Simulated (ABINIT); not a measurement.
## Quasiparticle gap of Li2HN (R3m) in ABINIT

Aim: the G0W0 gap of Li2HN (R3m) on PBEsol, step by step.

Calculated with ABINIT 10.8.3; PBEsol and many-body steps on it, plane waves.

## (1) Set-up

It takes space group R3m (No. 160, trigonal). Conventional cell: a = 3.603 Å, b = 3.603 Å, c = 9.097 Å, α = 90.00°, β = 90.00°, γ = 120.00°. Li has 1 H at 1.76 Å and 3 N at 2.09 Å nearest. Nearest to Li lie 4 N at 2.07 to 2.29 Å and 3 H at 2.08 Å. H has 1 N at 1.03 Å and 4 Li at 1.76 to 2.08 Å nearest. N has 1 H at 1.03 Å and 7 Li at 2.07 to 2.29 Å nearest. Farther neighbours and most contacts between anions are not listed.

The cell and positions are those that the Materials Project relaxed with its own functionals (PBE, PBE+U or r2SCAN), kept fixed.

## (2) Ground state

This step: ABINIT 10.8.3; DFT, PBEsol, plane waves, norm-conserving pseudopotentials.

The ground-state density comes first.

File run.abi:

```
acell 3*1.0 Angstrom
rprim 
  1.801550854310 1.040125870694 3.032341226900
  -1.801550854310 1.040125870694 3.032341226900
  0.000000000000 -2.080251741389 3.032341226900
ntypat 3
znucl 3 1 7
natom 4
typat 1 1 2 3
xred 
  0.282210000000 0.282210000000 0.282210000000
  0.747246000000 0.747246000000 0.747246000000
  0.088517000000 0.088517000000 0.088517000000
  0.975026000000 0.975026000000 0.975026000000
pp_dirpath "pseudos"
pseudos "Li.upf, H.upf, N.upf"
ecut 36
ngkpt 8 8 8
nshiftk 1
shiftk 0 0 0
kptopt 1
chksymbreak 0
nband 12
occopt 1
tolvrs 1e-10
nstep 60
prtwf 0
optforces 0
optstress 0
indata_prefix "in"
outdata_prefix "out"
tmpdata_prefix "tmp"
```

Command:

```bash
$ OMP_NUM_THREADS=1 mpirun -n 4 abinit run.abi > log
```

Numbers of over 12 decimals in the logs are rounded to 6 here.

The program printed:

```text
.Version 10.8.3 of ABINIT. v10.8.2 released Aug 2026.

 Symmetries : space group R3 m (#160); Bravais hR (rhombohedral)
================================================================================
 Values of the parameters that define the memory need of the present run
     intxc =       0    ionmov =       0      iscf =       7    lmnmax =       4
     lnmax =       4     mgfft =      40  mpssoang =       2    mqgrid =    3001
     natom =       4  nloc_mem =       1    nspden =       1   nspinor =       1
    nsppol =       1      nsym =       6    n1xccc =    2501    ntypat =       3
    occopt =       1   xclevel =       2
-    mband =          12        mffmem =           1         mkmem =          17
       mpw =        2393          nfft =       64000          nkpt =          65
================================================================================
  Rough estimation (10% accuracy) of disk space for files :
================================================================================

--------------------------------------------------------------------------------
------------- Echo of variables that govern the present computation ------------
--------------------------------------------------------------------------------
 -outvars: echo values of preprocessed input variables --------
            acell      1.8897261259E+00  1.8897261259E+00  1.8897261259E+00 Bohr

      chksymbreak           0
             ecut      3.60000000E+01 Hartree
-          fftalg         312

              ixc     -116133
              kpt      0.00000000E+00  0.00000000E+00  0.00000000E+00
                       1.25000000E-01  0.00000000E+00  0.00000000E+00
                       2.50000000E-01  0.00000000E+00  0.00000000E+00
                       3.75000000E-01  0.00000000E+00  0.00000000E+00
                       5.00000000E-01  0.00000000E+00  0.00000000E+00
                       1.25000000E-01  1.25000000E-01  0.00000000E+00
                       2.50000000E-01  1.25000000E-01  0.00000000E+00
                       3.75000000E-01  1.25000000E-01  0.00000000E+00
                       5.00000000E-01  1.25000000E-01  0.00000000E+00
   [... 39 further rows ...]
                       5.00000000E-01  2.50000000E-01  2.50000000E-01
                      -3.75000000E-01  2.50000000E-01  2.50000000E-01
                       outvar_i_n : Printing only first  50 k-points.
         kptrlatt        8    0    0      0    8    0      0    0    8
          kptrlen      5.44710035E+01
P           mkmem          17
            natom           4
            nband          12
            ngfft          40      40      40
             nkpt          65
            nstep          60
             nsym           6
           ntypat           3
              occ      2.000000  2.000000  2.000000  2.000000  2.000000  2.000000
                       0.000000  0.000000  0.000000  0.000000  0.000000  0.000000
        optforces           0
        optstress           0
            prtwf           0
            rprim      1.8015508543E+00  1.0401258707E+00  3.0323412269E+00
[...]
spgroup         160

           tolvrs      1.00000000E-10

             xred      2.8221000000E-01  2.8221000000E-01  2.8221000000E-01
[...]
znucl        3.00000    1.00000    7.00000

================================================================================

 chkinp: Checking input parameters for consistency.

================================================================================
== DATASET  1 ==================================================================
-   mpi_nproc: 4, omp_nthreads: 1 (-1 if OMP is not activated)

--- !DatasetInfo
iteration_state: {dtset: 1, }
dimensions: {natom: 4, nkpt: 65, mband: 12, nsppol: 1, nspinor: 1, nspden: 1, mpw: 2393, }
cutoff_energies: {ecut:  36.0, pawecutdg:  -1.0, }
electrons: {nelect:   1.20000000E+01, charge:   0.00000000E+00, occopt:   1.00000000E+00, tsmear:   1.00000000E-02, }

 Real(R)+Recip(G) space primitive vectors, cartesian coordinates (Bohr,Bohr^-1):
 R(1)=  3.4044377  1.9655530  5.7302944  G(1)=  0.1468671  0.0847938  0.0581704
 R(2)= -3.4044377  1.9655530  5.7302944  G(2)= -0.1468671  0.0847938  0.0581704
 R(3)=  0.0000000 -3.9311061  5.7302944  G(3)=  0.0000000 -0.1695876  0.0581704
 Unit cell volume ucvol=  2.3006913E+02 bohr^3
 Angles (23,13,12)=  5.86694919E+01  5.86694919E+01  5.86694919E+01 degrees

 getcut: wavevector=  0.0000  0.0000  0.0000  ngfft=  40  40  40
         ecut(hartree)=     36.000   => boxcut(ratio)=   2.13203

--- Pseudopotential description ------------------------------------------------
- Li Generated using ONCVPSP code by D. R. Hamann
-  3.00000   3.00000  180301                  znucl, zion, pspdat
12 -116133 1 -1 1944                          pspcod,pspxc,lmax,lloc,mmax
     nproj     2     2
  pspatm : epsatm=    2.60875052
         --- l  ekb(1:nproj) -->
[...]
pspatm: atomic psp has been read  and splines computed

- H Generated using ONCVPSP code by D. R. Hamann
-  1.00000   1.00000  180301                  znucl, zion, pspdat
12 -116133 1 -1 1180                          pspcod,pspxc,lmax,lloc,mmax
     nproj     2     1
  pspatm : epsatm=    0.35585368
         --- l  ekb(1:nproj) -->
[...]
1   -0.494138
 pspatm: atomic psp has been read  and splines computed

- N Generated using ONCVPSP code by D. R. Hamann
-  7.00000   5.00000  180301                  znucl, zion, pspdat
12 -116133 1 -1 1058                          pspcod,pspxc,lmax,lloc,mmax
     nproj     2     2
  pspatm : epsatm=    5.26508482
         --- l  ekb(1:nproj) -->
[...]
pspatm: atomic psp has been read  and splines computed

   1.30061274E+02                                ecore*ucvol(ha*bohr**3)
--------------------------------------------------------------------------------

_setup2: Arith. and geom. avg. npw (full set) are    2373.357    2373.347

================================================================================

--- !BeginCycle
iteration_state: {dtset: 1, }
solver: {iscf: 7, nstep: 60, nline: 4, wfoptalg: 0, }
tolerances: {tolvrs: 1.00E-10, }

     iter   Etot(hartree)      deltaE(h)  residm     vres2
 ETOT  1  -25.102022312155    -2.510E+01 5.500E-02 8.992E+02
 ETOT  2  -25.078403084592     2.362E-02 2.980E-03 9.647E+02
 ETOT  3  -25.284138175446    -2.057E-01 4.647E-03 1.137E+01
 ETOT  4  -25.285714979850    -1.577E-03 9.943E-04 9.226E-01
 ETOT  5  -25.285761726560    -4.675E-05 6.713E-04 8.695E-02
 ETOT  6  -25.285776781119    -1.505E-05 6.714E-04 4.955E-03
 ETOT  7  -25.285777146384    -3.653E-07 1.797E-04 6.186E-05
 ETOT  8  -25.285777150023    -3.639E-09 3.333E-04 5.290E-06
 ETOT  9  -25.285777150800    -7.769E-10 6.643E-05 3.814E-07
 ETOT 10  -25.285777150877    -7.678E-11 1.210E-04 1.396E-08
 ETOT 11  -25.285777150880    -2.782E-12 2.156E-05 4.983E-11

 At SCF step   11       vres2   =  4.98E-11 < tolvrs=  1.00E-10 =>converged.

--- !ResultsGS
iteration_state: {dtset: 1, }
comment   : Summary of ground state results
lattice_vectors:
- [  3.4044377,   1.9655530,   5.7302944, ]
- [ -3.4044377,   1.9655530,   5.7302944, ]
- [  0.0000000,  -3.9311061,   5.7302944, ]
lattice_lengths: [   6.94909,    6.94909,    6.94909, ]
lattice_angles: [ 58.669,  58.669,  58.669, ] # degrees, (23, 13, 12)
lattice_volume:   2.3006913E+02
convergence: {deltae: -2.782E-12, res2:  4.983E-11, residm:  2.156E-05, diffor:  0.000E+00, }
etotal    :  -2.52857772E+01
entropy   :   0.00000000E+00
fermie    :   4.93996043E-02
cartesian_stress_tensor: null
pressure_GPa: null
xred      :
- [  2.8221E-01,   2.8221E-01,   2.8221E-01, Li]
- [  7.4725E-01,   7.4725E-01,   7.4725E-01, Li]
- [  8.8517E-02,   8.8517E-02,   8.8517E-02,  H]
- [  9.7503E-01,   9.7503E-01,   9.7503E-01,  N]
cartesian_forces: null
force_length_stats: {min: null, max: null, mean: null, }

 Integrated electronic density in atomic spheres:
 ------------------------------------------------
 Atom  Sphere_radius  Integrated_density
[...]
4        2.00000          5.19233334
================================================================================

 ----iterations are completed or convergence reached----

 Mean square residual over all n,k,spin=   62.608E-09; max=  21.556E-06
 reduced coordinates (array xred) for    4 atoms
       0.282210000000      0.282210000000      0.282210000000
       0.747246000000      0.747246000000      0.747246000000
       0.088517000000      0.088517000000      0.088517000000
       0.975026000000      0.975026000000      0.975026000000
 rms dE/dt=  0.0000E+00; max dE/dt=  0.0000E+00; dE/dt below (all hartree)
    1       0.000000000000      0.000000000000      0.000000000000
    2       0.000000000000      0.000000000000      0.000000000000
    3       0.000000000000      0.000000000000      0.000000000000
    4       0.000000000000      0.000000000000      0.000000000000

 cartesian coordinates (angstrom) at end:
    1      0.000000    -2.8e-13     2.567271
    2     -0.000000    -7.5e-13     6.797715
    3      0.000000    -9e-14     0.805241
    4     -0.000000    -9.7e-13     8.869835
 length scales=  1.889726125908  1.889726125908  1.889726125908 bohr
              =  1.000000000000  1.000000000000  1.000000000000 angstroms
 prteigrs : about to open file out_EIG
 Fermi (or HOMO) energy (hartree) =   0.04940   Average Vxc (hartree)=  -0.33465
 Eigenvalues (hartree) for nkpt=  65  k points:
 kpt#   1, nband= 12, wtk=  0.00195, kpt=  0.0000  0.0000  0.0000 (reduced coord)
  -1.57185   -1.55320   -0.46942   -0.07302    0.04940    0.04940    0.13791    0.29872
   0.35912    0.35912    0.52063    0.58293
 prteigrs : prtvol=0 or 1, do not print more k-points.

--- !EnergyTerms
iteration_state     : {dtset: 1, }
comment             : Components of total free energy in Hartree
kinetic             :  1.80415172424516E+01
hartree             :  6.12271221190737E+00
xc                  : -6.69942451106669E+00
Ewald energy        : -1.37921341827783E+01
psp_core            :  5.65313891782687E-01
local_psp           : -1.93961025971915E+01
non_local_psp       : -1.01276592059849E+01
total_energy        : -2.52857771508797E+01
total_energy_eV     : -6.88061048582389E+02
band_energy         : -7.38486089976988E+00

== END DATASET(S) ==============================================================
================================================================================

 -outvars: echo values of variables after computation  --------
           etotal     -2.5285777151E+01
            nband          12
             nkpt          65
          spgroup         160
 [... the other variables as echoed above ...]

 Calculation completed.
```

Run time: 16 s. Hardware: 4 MPI ranks of Arm Neoverse V2, shared host; peak memory 0.35 GiB; 63 s of CPU time.

Numbers from this step:

```
total energy               : -688.0610 eV
gap                        : 2.408 eV
k of the valence top       : 0, 0, 0
k of the conduction bottom : 0, 0, 0
least direct gap           : 2.408 eV
```

The gap is direct, at Γ.

(Part 1 of 3 ends here.)

[Paths, hosts, dates, memory and timing lines, banners, echoed tables and standing remarks are left out of the program output.]

[Logs are printed without paths, hosts, clocks, repeated set-up lines and the standing remarks that a program may print on its own settings, such as how far it seeks lower states.]

[Runs of the session that timed out or met a known fault of the program may be left out.]

[Hosts, paths, dates, database ids (printed as entryN), source tags and the programs' standing remarks are cut or masked in the printed files.]

[G0W0 gaps are taken among the corrected bands and points alone; a level outside them can change the order at an edge.]

[Where the unnamed code stands beside ABINIT at settings called matched, ABINIT's density can come from a denser mesh and the files from another edition; pairs whose starting gaps differed by over 0.03 eV were left out, so agreement reads better than it is.]
